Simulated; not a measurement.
# C_i (10-fold void) (0) in a 128-atom cell of C (Fd-3m)

Wanted: the geometry of C_i (10-fold void) at charge 0 in C (Fd-3m), and the states that it brings. We take a cell of 128 host atoms with 1 C put in.

Main program and level: unnamed code; plane-wave PAW DFT, PBEsol; relaxation and single points of a defect supercell.

### Step 1. The starting structure

The cell holds 129 atoms: 129 C. Cell: a = 10.052 Å, b = 10.052 Å, c = 10.052 Å, α = 60.0°, β = 60.0°, γ = 60.0°. It derives from C (space group Fd-3m). Nearest the centre at fractional (0.188, 0.688, 0.688): C129 at 0.00 Å, C63 at 1.54 Å, C31 at 1.54 Å, C61 at 1.54 Å, C55 at 1.54 Å, C56 at 1.78 Å, C62 at 1.78 Å, C32 at 1.78 Å.

Screening for the image-charge correction: ε∞ = 5.87, ε0 = 5.87, from a response run on this crystal (DFPT, PBEsol) at that run's own cell.

The cell's shortest repeat is 10.1 Å.

### Step 2. Relaxing the atoms, PBEsol

Random displacements of about 0.05 Å break the site symmetry at the start, so that the relaxation can reach a distorted minimum if there is one. Forces are taken at one point at (¼, ¼, ¼).

Input file q0.relax/input.yaml:

```yaml
crystal:
  lattice:
    - [0.0, 7.107606, 7.107606]
    - [7.107606, 0.0, 7.107606]
    - [7.107606, 7.107606, 0.0]
  atoms:
    - { symbol: C, position: [0.0, 0.0, 0.0] }
    - { symbol: C, position: [0.0625, 0.0625, 0.0625] }
[... 2 atom lines left out ...]
    - { symbol: C, position: [0.0, 0.0, 0.5] }
    - { symbol: C, position: [0.0625, 0.0625, 0.5625] }
    - { symbol: C, position: [0.0, 0.0, 0.75] }
[... 9 atom lines left out ...]
    - { symbol: C, position: [0.0, 0.5, 0.0] }
    - { symbol: C, position: [0.0625, 0.5625, 0.0625] }
[... 3 atom lines left out ...]
    - { symbol: C, position: [0.0625, 0.5625, 0.5625] }
    - { symbol: C, position: [0.0, 0.5, 0.75] }
    - { symbol: C, position: [0.0625, 0.5625, 0.8125] }
    - { symbol: C, position: [0.0, 0.75, 0.0] }
[... 3 atom lines left out ...]
    - { symbol: C, position: [0.0, 0.75, 0.5] }
    - { symbol: C, position: [0.0625, 0.8125, 0.5625] }
    - { symbol: C, position: [0.0, 0.75, 0.75] }
    - { symbol: C, position: [0.0625, 0.8125, 0.8125] }
[... 2 atom lines left out ...]
    - { symbol: C, position: [0.25, 0.0, 0.25] }
[... 1 atom line left out ...]
    - { symbol: C, position: [0.25, 0.0, 0.5] }
[... 1 atom line left out ...]
    - { symbol: C, position: [0.25, 0.0, 0.75] }
[... 1 atom line left out ...]
    - { symbol: C, position: [0.25, 0.25, 0.0] }
[... 5 atom lines left out ...]
    - { symbol: C, position: [0.25, 0.25, 0.75] }
    - { symbol: C, position: [0.3125, 0.3125, 0.8125] }
    - { symbol: C, position: [0.25, 0.5, 0.0] }
    - { symbol: C, position: [0.3125, 0.5625, 0.0625] }
[... 2 atom lines left out ...]
    - { symbol: C, position: [0.25, 0.5, 0.5] }
    - { symbol: C, position: [0.3125, 0.5625, 0.5625] }
    - { symbol: C, position: [0.25, 0.5, 0.75] }
    - { symbol: C, position: [0.3125, 0.5625, 0.8125] }
    - { symbol: C, position: [0.25, 0.75, 0.0] }
[... 1 atom line left out ...]
    - { symbol: C, position: [0.25, 0.75, 0.25] }
    - { symbol: C, position: [0.3125, 0.8125, 0.3125] }
    - { symbol: C, position: [0.25, 0.75, 0.5] }
    - { symbol: C, position: [0.3125, 0.8125, 0.5625] }
    - { symbol: C, position: [0.25, 0.75, 0.75] }
    - { symbol: C, position: [0.3125, 0.8125, 0.8125] }
[... 14 atom lines left out ...]
    - { symbol: C, position: [0.5, 0.25, 0.75] }
[... 5 atom lines left out ...]
    - { symbol: C, position: [0.5, 0.5, 0.5] }
    - { symbol: C, position: [0.5625, 0.5625, 0.5625] }
    - { symbol: C, position: [0.5, 0.5, 0.75] }
[... 3 atom lines left out ...]
    - { symbol: C, position: [0.5, 0.75, 0.25] }
[... 1 atom line left out ...]
    - { symbol: C, position: [0.5, 0.75, 0.5] }
[... 1 atom line left out ...]
    - { symbol: C, position: [0.5, 0.75, 0.75] }
[... 7 atom lines left out ...]
    - { symbol: C, position: [0.75, 0.0, 0.75] }
[... 10 atom lines left out ...]
    - { symbol: C, position: [0.8125, 0.5625, 0.0625] }
[... 6 atom lines left out ...]
    - { symbol: C, position: [0.75, 0.75, 0.0] }
[... 5 atom lines left out ...]
    - { symbol: C, position: [0.75, 0.75, 0.75] }
    - { symbol: C, position: [0.8125, 0.8125, 0.8125] }
    - { symbol: C, position: [0.1875, 0.6875, 0.6875] }
  host:
    repeats: [4, 4, 4]
    atoms:
      - { symbol: C, position: [0.0, 0.0, 0.0] }
      - { symbol: C, position: [0.25, 0.25, 0.25] }
basis:
  ecutwfc: 420
  xc_grid: 2
hamiltonian:
  xc: pbesol
kpoints:
  mp_grid: { grid: [1, 1, 1], shift: [0.25, 0.25, 0.25] }
scf:
  occupations: { method: fixed }
  max_iter: 80
output:
  forces: true
  charged_corrections:
    epsilon: 5.87
    static_epsilon: 5.87
    defect_position: [0.1875, 0.6875, 0.6875]
relax:
  f_tol: 0.02
  max_steps: 80
  random_displacement: { amplitude: 0.05, seed: 6621 }
checkpoint:
  write: "../q0.relax.run"
  compress: false
  write_wavefunctions: true
  write_every: 100000
```

Launch:

```
dft run input.yaml --threads 8 --pin off --max-ram 22609MiB --backend cpu --events-out ev --progress --plain --runs-dir out
```

Numbers of over 12 decimals in the logs are rounded to 6 here.

The program printed:

```text
[... repeated set-up lines and file paths are left out, and long positions are rounded to six places ...]
Engine: dft, aarch64-unknown-linux-gnu
Pseudopotentials: kind: paw
Pseudopotential: C, paw, valence charge 4, recommended cutoff 420 eV (normal), C.paw
Functional definition: PBEsol
  exchange = pbesol_x
  correlation = pbesol_c
Crystal: 129 atoms, lattice volume = 718.125 Å³
Basis set: ecut = 420 eV, 14163 PW (Γ), exchange–correlation on 144×144×144 points (8 copies of the dense FFT grid, shifted against one another)
Bands: 387, of which v1, the nominal top of the filled ones, is band 258 counted from 1 (257 counted from 0)
Symmetry: 1 space group operations
k-points: 1
Non-local potential: C, projectors of the file, l = 0: 2, l = 1: 2, l = 2: 1
PAW form: soft (Blöchl's): semilocal exchange-correlation on the pseudo side does not see the compensation charge
PAW frozen core: C, regenerated for the run's functional, and the local potential with it (the file was generated under x = pbe(κ = 0.804, μ = 0.219515), c = pbe(β = 0.066725))
PAW one-centre angular grid: C, 110 points (default); XC on 64 Gauss nodes
Initial density: superposition of atomic densities (neutral atoms: chi_scale 0, normalization atom), corrected by the library's trained network
Initial wavefunctions: pseudopotential atomic-orbital guess
Functional: x = pbesol(κ = 0.804, μ = 0.123457), c = pbesol(β = 0.046)
SCF iter   1: F=—  HF=-31786.442632 eV  |F-HF|=—  |Δ(HF+E_count)|=         —  Δρ=2.11e-2  dr2=6.17e0  ethr=1.77e-3  ⟨swp⟩=5.0  Hψ=1308  notcnv=0  defer=127
preconditioner: auto → Resta (q_TF=auto, 2.582 Å⁻¹)  ε∞=4.4  [insulator: Δε(μ)=0.182 eV  Ē_g=17.021 eV  n_scr=180 (ndim 8)  ℏωp=31.5 eV  f_vac=0.000  ε∞_Penn≈4.4]
SCF iter   2: F=—  HF=-31785.271232 eV  |F-HF|=—  |Δ(HF+E_count)|=    1.17e0  Δρ=8.08e-3  dr2=4.12e-1  ethr=1.20e-3  ⟨swp⟩=3.0  Hψ=657  notcnv=0  defer=127
SCF iter   3: F=—  HF=-31785.265444 eV  |F-HF|=—  |Δ(HF+E_count)|=   5.79e-3  Δρ=9.07e-3  dr2=5.73e-1  ethr=7.98e-5  ⟨swp⟩=3.0  Hψ=432  notcnv=0  defer=127
SCF iter   4: F=—  HF=-31785.220153 eV  |F-HF|=—  |Δ(HF+E_count)|=   4.53e-2  Δρ=3.76e-3  dr2=9.02e-2  ethr=7.98e-5  ⟨swp⟩=2.0  Hψ=307  notcnv=0  defer=127
SCF iter   5: F=—  HF=-31785.212690 eV  |F-HF|=—  |Δ(HF+E_count)|=   7.46e-3  Δρ=1.03e-3  dr2=6.62e-3  ethr=1.75e-5  ⟨swp⟩=2.0  Hψ=313  notcnv=0  defer=127
SCF iter   6: F=—  HF=-31785.211338 eV  |F-HF|=—  |Δ(HF+E_count)|=   1.35e-3  Δρ=5.02e-4  dr2=1.51e-3  ethr=1.28e-6  ⟨swp⟩=2.0  Hψ=647  notcnv=0  defer=127
SCF iter   7: F=—  HF=-31785.211241 eV  |F-HF|=—  |Δ(HF+E_count)|=   9.77e-5  Δρ=2.55e-4  dr2=4.15e-4  ethr=2.93e-7  ⟨swp⟩=2.0  Hψ=266  notcnv=0  defer=127
SCF iter   8: F=—  HF=-31785.211233 eV  |F-HF|=—  |Δ(HF+E_count)|=   7.61e-6  Δρ=6.71e-5  dr2=3.21e-5  ethr=8.05e-8  ⟨swp⟩=2.0  Hψ=266  notcnv=0  defer=127
SCF iter   9: F=-31785.211228 eV  HF=-31785.211232 eV  |F-HF|=3.80e-6  |Δ(HF+E_count)|=   9.12e-7  Δρ=3.11e-5  dr2=5.51e-6  ethr=1.94e-9  ⟨swp⟩=4.0  Hψ=953  notcnv=0
SCF 1 converged in 9 iterations: F = -31785.211228 eV  dr2 = 5.51e-6
  greatest PAW one-centre occupation: 0.815 electrons in one spin orbital (limit 2), on the C atom at site 128 (counted from 0), in its partial waves of l = 0
relax step   1: F+E_penalty+E_count = -31785.21122830 eV  Δ(F+E_penalty+E_count) = +0.000e0 eV  max|allowed force component| = 6.732e0 eV/Å  Δτ_max = 0.0000 Å  (9 SCF iters, dr2 threshold 1.00e-5 eV, accepted)
[... the SCF cycles and remarks between the steps are left out from here to the last step ...]
relax step   2: F+E_penalty+E_count = -31792.83091939 eV  Δ(F+E_penalty+E_count) = -7.620e0 eV  max|allowed force component| = 4.428e0 eV/Å  Δτ_max = 0.0848 Å  (6 SCF iters, dr2 threshold 1.00e-4 eV, accepted)
relax step   3: F+E_penalty+E_count = -31795.79716493 eV  Δ(F+E_penalty+E_count) = -2.966e0 eV  max|allowed force component| = 4.526e0 eV/Å  Δτ_max = 0.2000 Å  (6 SCF iters, dr2 threshold 1.00e-4 eV, accepted)
relax step   4: F+E_penalty+E_count = -31797.37479964 eV  Δ(F+E_penalty+E_count) = -1.578e0 eV  max|allowed force component| = 5.535e0 eV/Å  Δτ_max = 0.2000 Å  (8 SCF iters, dr2 threshold 1.00e-4 eV, accepted)
relax step   5: F+E_penalty+E_count = -31799.14577515 eV  Δ(F+E_penalty+E_count) = -1.771e0 eV  max|allowed force component| = 8.738e0 eV/Å  Δτ_max = 0.1952 Å  (9 SCF iters, dr2 threshold 1.00e-4 eV, accepted)
relax step   6: F+E_penalty+E_count = -31800.89512524 eV  Δ(F+E_penalty+E_count) = -1.749e0 eV  max|allowed force component| = 7.265e0 eV/Å  Δτ_max = 0.1990 Å  (7 SCF iters, dr2 threshold 1.00e-4 eV, accepted)
relax step   7: F+E_penalty+E_count = -31803.57152551 eV  Δ(F+E_penalty+E_count) = -2.676e0 eV  max|allowed force component| = 2.376e0 eV/Å  Δτ_max = 0.2000 Å  (6 SCF iters, dr2 threshold 1.00e-4 eV, accepted)
relax step   8: F+E_penalty+E_count = -31804.20877455 eV  Δ(F+E_penalty+E_count) = -6.372e-1 eV  max|allowed force component| = 8.396e-1 eV/Å  Δτ_max = 0.1255 Å  (6 SCF iters, dr2 threshold 1.00e-4 eV, accepted)
relax step   9: F+E_penalty+E_count = -31804.20366632 eV  Δ(F+E_penalty+E_count) = +5.108e-3 eV  max|allowed force component| = 2.911e0 eV/Å  Δτ_max = 0.0453 Å  (5 SCF iters, dr2 threshold 7.54e-5 eV, rejected (line search))
relax step  10: F+E_penalty+E_count = -31804.26974177 eV  Δ(F+E_penalty+E_count) = -6.097e-2 eV  max|allowed force component| = 5.489e-1 eV/Å  Δτ_max = 0.0223 Å  (8 SCF iters, accepted)
relax step  11: F+E_penalty+E_count = -31804.27759302 eV  Δ(F+E_penalty+E_count) = -7.851e-3 eV  max|allowed force component| = 2.324e-1 eV/Å  Δτ_max = 0.0146 Å  (5 SCF iters, dr2 threshold 3.76e-5 eV, accepted)
relax step  12: F+E_penalty+E_count = -31804.28028415 eV  Δ(F+E_penalty+E_count) = -2.691e-3 eV  max|allowed force component| = 1.750e-1 eV/Å  Δτ_max = 0.0054 Å  (5 SCF iters, dr2 threshold 9.68e-6 eV, accepted)
relax step  13: F+E_penalty+E_count = -31804.28173160 eV  Δ(F+E_penalty+E_count) = -1.447e-3 eV  max|allowed force component| = 8.807e-2 eV/Å  Δτ_max = 0.0078 Å  (4 SCF iters, dr2 threshold 5.49e-6 eV, accepted)
relax step  14: F+E_penalty+E_count = -31804.28244897 eV  Δ(F+E_penalty+E_count) = -7.174e-4 eV  max|allowed force component| = 2.523e-2 eV/Å  Δτ_max = 0.0080 Å  (6 SCF iters, dr2 threshold 1.96e-6 eV, accepted)
SCF iter   1: F=—  HF=-31804.283331 eV  |F-HF|=—  |Δ(HF+E_count)|=         —  Δρ=1.47e-4  dr2=1.04e-4  ethr=2.65e-7  ⟨swp⟩=5.0  Hψ=717  notcnv=0  defer=127
SCF iter   2: F=—  HF=-31804.283329 eV  |F-HF|=—  |Δ(HF+E_count)|=   1.61e-6  Δρ=7.44e-5  dr2=2.60e-5  ethr=2.01e-8  ⟨swp⟩=2.0  Hψ=436  notcnv=0  defer=121
SCF iter   3: F=—  HF=-31804.282532 eV  |F-HF|=—  |Δ(HF+E_count)|=   7.97e-4  Δρ=7.20e-5  dr2=4.33e-5  ethr=5.05e-9  ⟨swp⟩=3.0  Hψ=523  notcnv=0  defer=121
SCF iter   4: F=—  HF=-31804.282528 eV  |F-HF|=—  |Δ(HF+E_count)|=   4.47e-6  Δρ=7.82e-6  dr2=3.16e-7  ethr=5.05e-9  ⟨swp⟩=2.0  Hψ=423  notcnv=0  defer=121
SCF iter   5: F=-31804.282528 eV  HF=-31804.282528 eV  |F-HF|=3.48e-9  |Δ(HF+E_count)|=   2.90e-9  Δρ=1.90e-6  dr2=1.49e-8  ethr=1.94e-11  ⟨swp⟩=4.0  Hψ=948  notcnv=0
SCF 15 converged in 5 iterations: F = -31804.282528 eV  dr2 = 1.49e-8
relax step  15: F+E_penalty+E_count = -31804.28252798 eV  Δ(F+E_penalty+E_count) = -7.902e-5 eV  max|allowed force component| = 7.162e-3 eV/Å  Δτ_max = 0.0016 Å  (5 SCF iters, accepted)
NSCF: frozen V_eff on 1 k-points
the band table was solved once a step of the walk had ended and its energy, with any forces and stress, was formed, with the checks that follow a solve (1815 applications of the Hamiltonian). They found nothing against the state; [...]
SCF converged after 5 iterations
Free energy (F): -31804.282528 eV
Harris-Foulkes:  -31804.282528 eV  (|F-HF|=3.48e-9)
Internal energy: -31804.282528 eV  (E = F + TS)
E sigma→0 (E₀):  -31804.282528 eV
Fermi energy:    15.132998 eV
--- Per-component energies (eV) ---
  E_band       = 2337.097300
  E_kinetic    = 11979.451807
  E_local      = -7853.224873  (includes V_loc(G=0)·N_el)
  E_nonlocal   = 3461.369850
  E_hartree    = 1717.694342
  E_xc         = -6261.187448
  E_vxc        = -7797.639069  (∫ρ·V_xc dr)
  E_paw        = -12308.715953  (= ΣΔE_a)
  E_vpaw       = -888.250263  (= ΣTr[D̂ρ^β])
  E_aug_tail   = 0.001130  (compensation charges beyond the density's cutoff)
  E_ewald      = -22542.393348
  E_core_change = 2.721965  (= ΣΔE_core)
  E_smearing   = -0.000000  (= −TS)
  E_closure    = 0.000000  (closes the sum)
  Σ components = -31804.282528   (vs F -31804.282528, Δ=0.00e0)
--- Forces (eV/Å), atoms counted from 1 ---
  atom   1  C      0.00003631     0.00028392     0.00094578
  atom   2  C     -0.00015422    -0.00089565     0.00005373
  [... 21 atoms left out ...]
  atom  24  C      0.00100934    -0.00061401     0.00062755
  [... 5 atoms left out ...]
  atom  30  C      0.00053143     0.00207943    -0.00413768
  atom  31  C      0.00141181    -0.00194798     0.00501321
  atom  32  C     -0.00672828     0.00495906     0.00168747
  [... 22 atoms left out ...]
  atom  55  C      0.00079700     0.00118392    -0.00205086
  atom  56  C     -0.00022643    -0.00113130     0.00109529
  [... 4 atoms left out ...]
  atom  61  C      0.00123462    -0.00219033     0.00327126
  atom  62  C      0.00021300     0.00252488    -0.00130689
  atom  63  C      0.00103515    -0.00716224    -0.00141725
  [... 65 atoms left out ...]
  atom 129  C      0.00645900     0.00661051    -0.00255926
  max |Σ_I F_I| component: 1.43e-4 eV/Å
--- Band table (eV) ---
  k-point 0: bands = ["-8.0679", "-7.2120", "-6.7003", "-6.6212", [... 379 left out ...] "24.4961", "24.5441", "24.5526", "24.5692"]
--- Relaxed structure (15 steps of the walk, 14 accepted, 0 SCFs on fresh bases) ---
  F+E_penalty+E_count = -31804.28252798 eV   max|allowed force component| = 7.162e-3 eV/Å
  atoms:
    - { symbol: C, position: [-0.001354, 0.003365, 0.003192] }
    - { symbol: C, position: [0.062698, 0.062711, 0.064851] }
    [... 21 atoms left out ...]
    - { symbol: C, position: [0.066325, 0.547367, 0.810482] }
    [... 5 atoms left out ...]
    - { symbol: C, position: [0.066796, 0.805861, 0.557526] }
    - { symbol: C, position: [0.008896, 0.725292, 0.743629] }
    - { symbol: C, position: [0.018722, 0.856343, 0.856726] }
    [... 22 atoms left out ...]
    - { symbol: C, position: [0.254940, 0.492510, 0.747026] }
    - { symbol: C, position: [0.320964, 0.556405, 0.806355] }
    [... 4 atoms left out ...]
    - { symbol: C, position: [0.255629, 0.746229, 0.493451] }
    - { symbol: C, position: [0.325928, 0.809674, 0.548400] }
    - { symbol: C, position: [0.272895, 0.741487, 0.726685] }
    [... 65 atoms left out ...]
    - { symbol: C, position: [0.108735, 0.766196, 0.766996] }
```

The job ended after 2 min (8 threads of Arm Neoverse V2, shared host; peak memory 1.9 GiB; 14 min of CPU time).

Relaxation path:

```
step  energy less that of the first step (eV)  largest force component (eV/Å)
   1                                   0.0000                          6.7316
   2                                  -7.6197                          4.4282
   3                                 -10.5859                          4.5261
   4                                 -12.1636                          5.5351
   5                                 -13.9345                          8.7376
   6                                 -15.6839                          7.2650
   7                                 -18.3603                          2.3758
   8                                 -18.9975                          0.8396
   9                                 -18.9924                          2.9110
  10                                 -19.0585                          0.5489
  11                                 -19.0664                          0.2324
  12                                 -19.0691                          0.1750
  13                                 -19.0705                          0.0881
  14                                 -19.0712                          0.0252
  15                                 -19.0713                          0.0072
```

Relaxation step 9 was tried and not accepted.

The atoms that moved most (Å, from the sites as typed, ahead of the random displacement, the mean shift of all atoms taken out):

```
atom      dx      dy      dz  length
C129   1.124   0.002   0.001   1.124
 C32   0.625   0.000   0.002   0.625
 C63  -0.227  -0.007   0.104   0.250
 C31  -0.222   0.014  -0.111   0.248
  C7   0.199   0.008   0.106   0.226
 C25   0.193  -0.014  -0.107   0.221
 C24  -0.123   0.009  -0.079   0.146
 C62  -0.121  -0.008   0.077   0.144
```

The largest force component ends at 0.0072 eV/Å, within the tolerance of 0.02 eV/Å. The energy fell by 19.07 eV, counted from the randomly displaced start.

Neighbours of C129 at the end:

```
atom  distance (Å)
 C32         1.278
 C63         1.404
 C31         1.406
 C30         2.156
 C56         2.160
 C25         2.183
  C7         2.190
 C62         2.232
 C24         2.236
```

Among the bonds that opened: C32–C63 1.54 to 2.19 Å; C32–C31 1.54 to 2.19 Å.

Among the atoms that came to bonding distance: C32–C129 1.28 Å (from 1.78).

(Part 1 of 2 ends here.)

[Logs are printed without paths, hosts, clocks, repeated set-up lines and the standing remarks that a program may print on its own settings, such as how far it seeks lower states.]

[Hosts, paths, dates, database ids (printed as entryN), source tags and the programs' standing remarks are cut or masked in the printed files.]

[A defect's name tells the site on which it was built; relaxed atoms can leave that site.]

[For some hosts the program warned that the k-mesh of the response run may be too coarse for force constants and the static dielectric constant; such warnings are not shown here.]
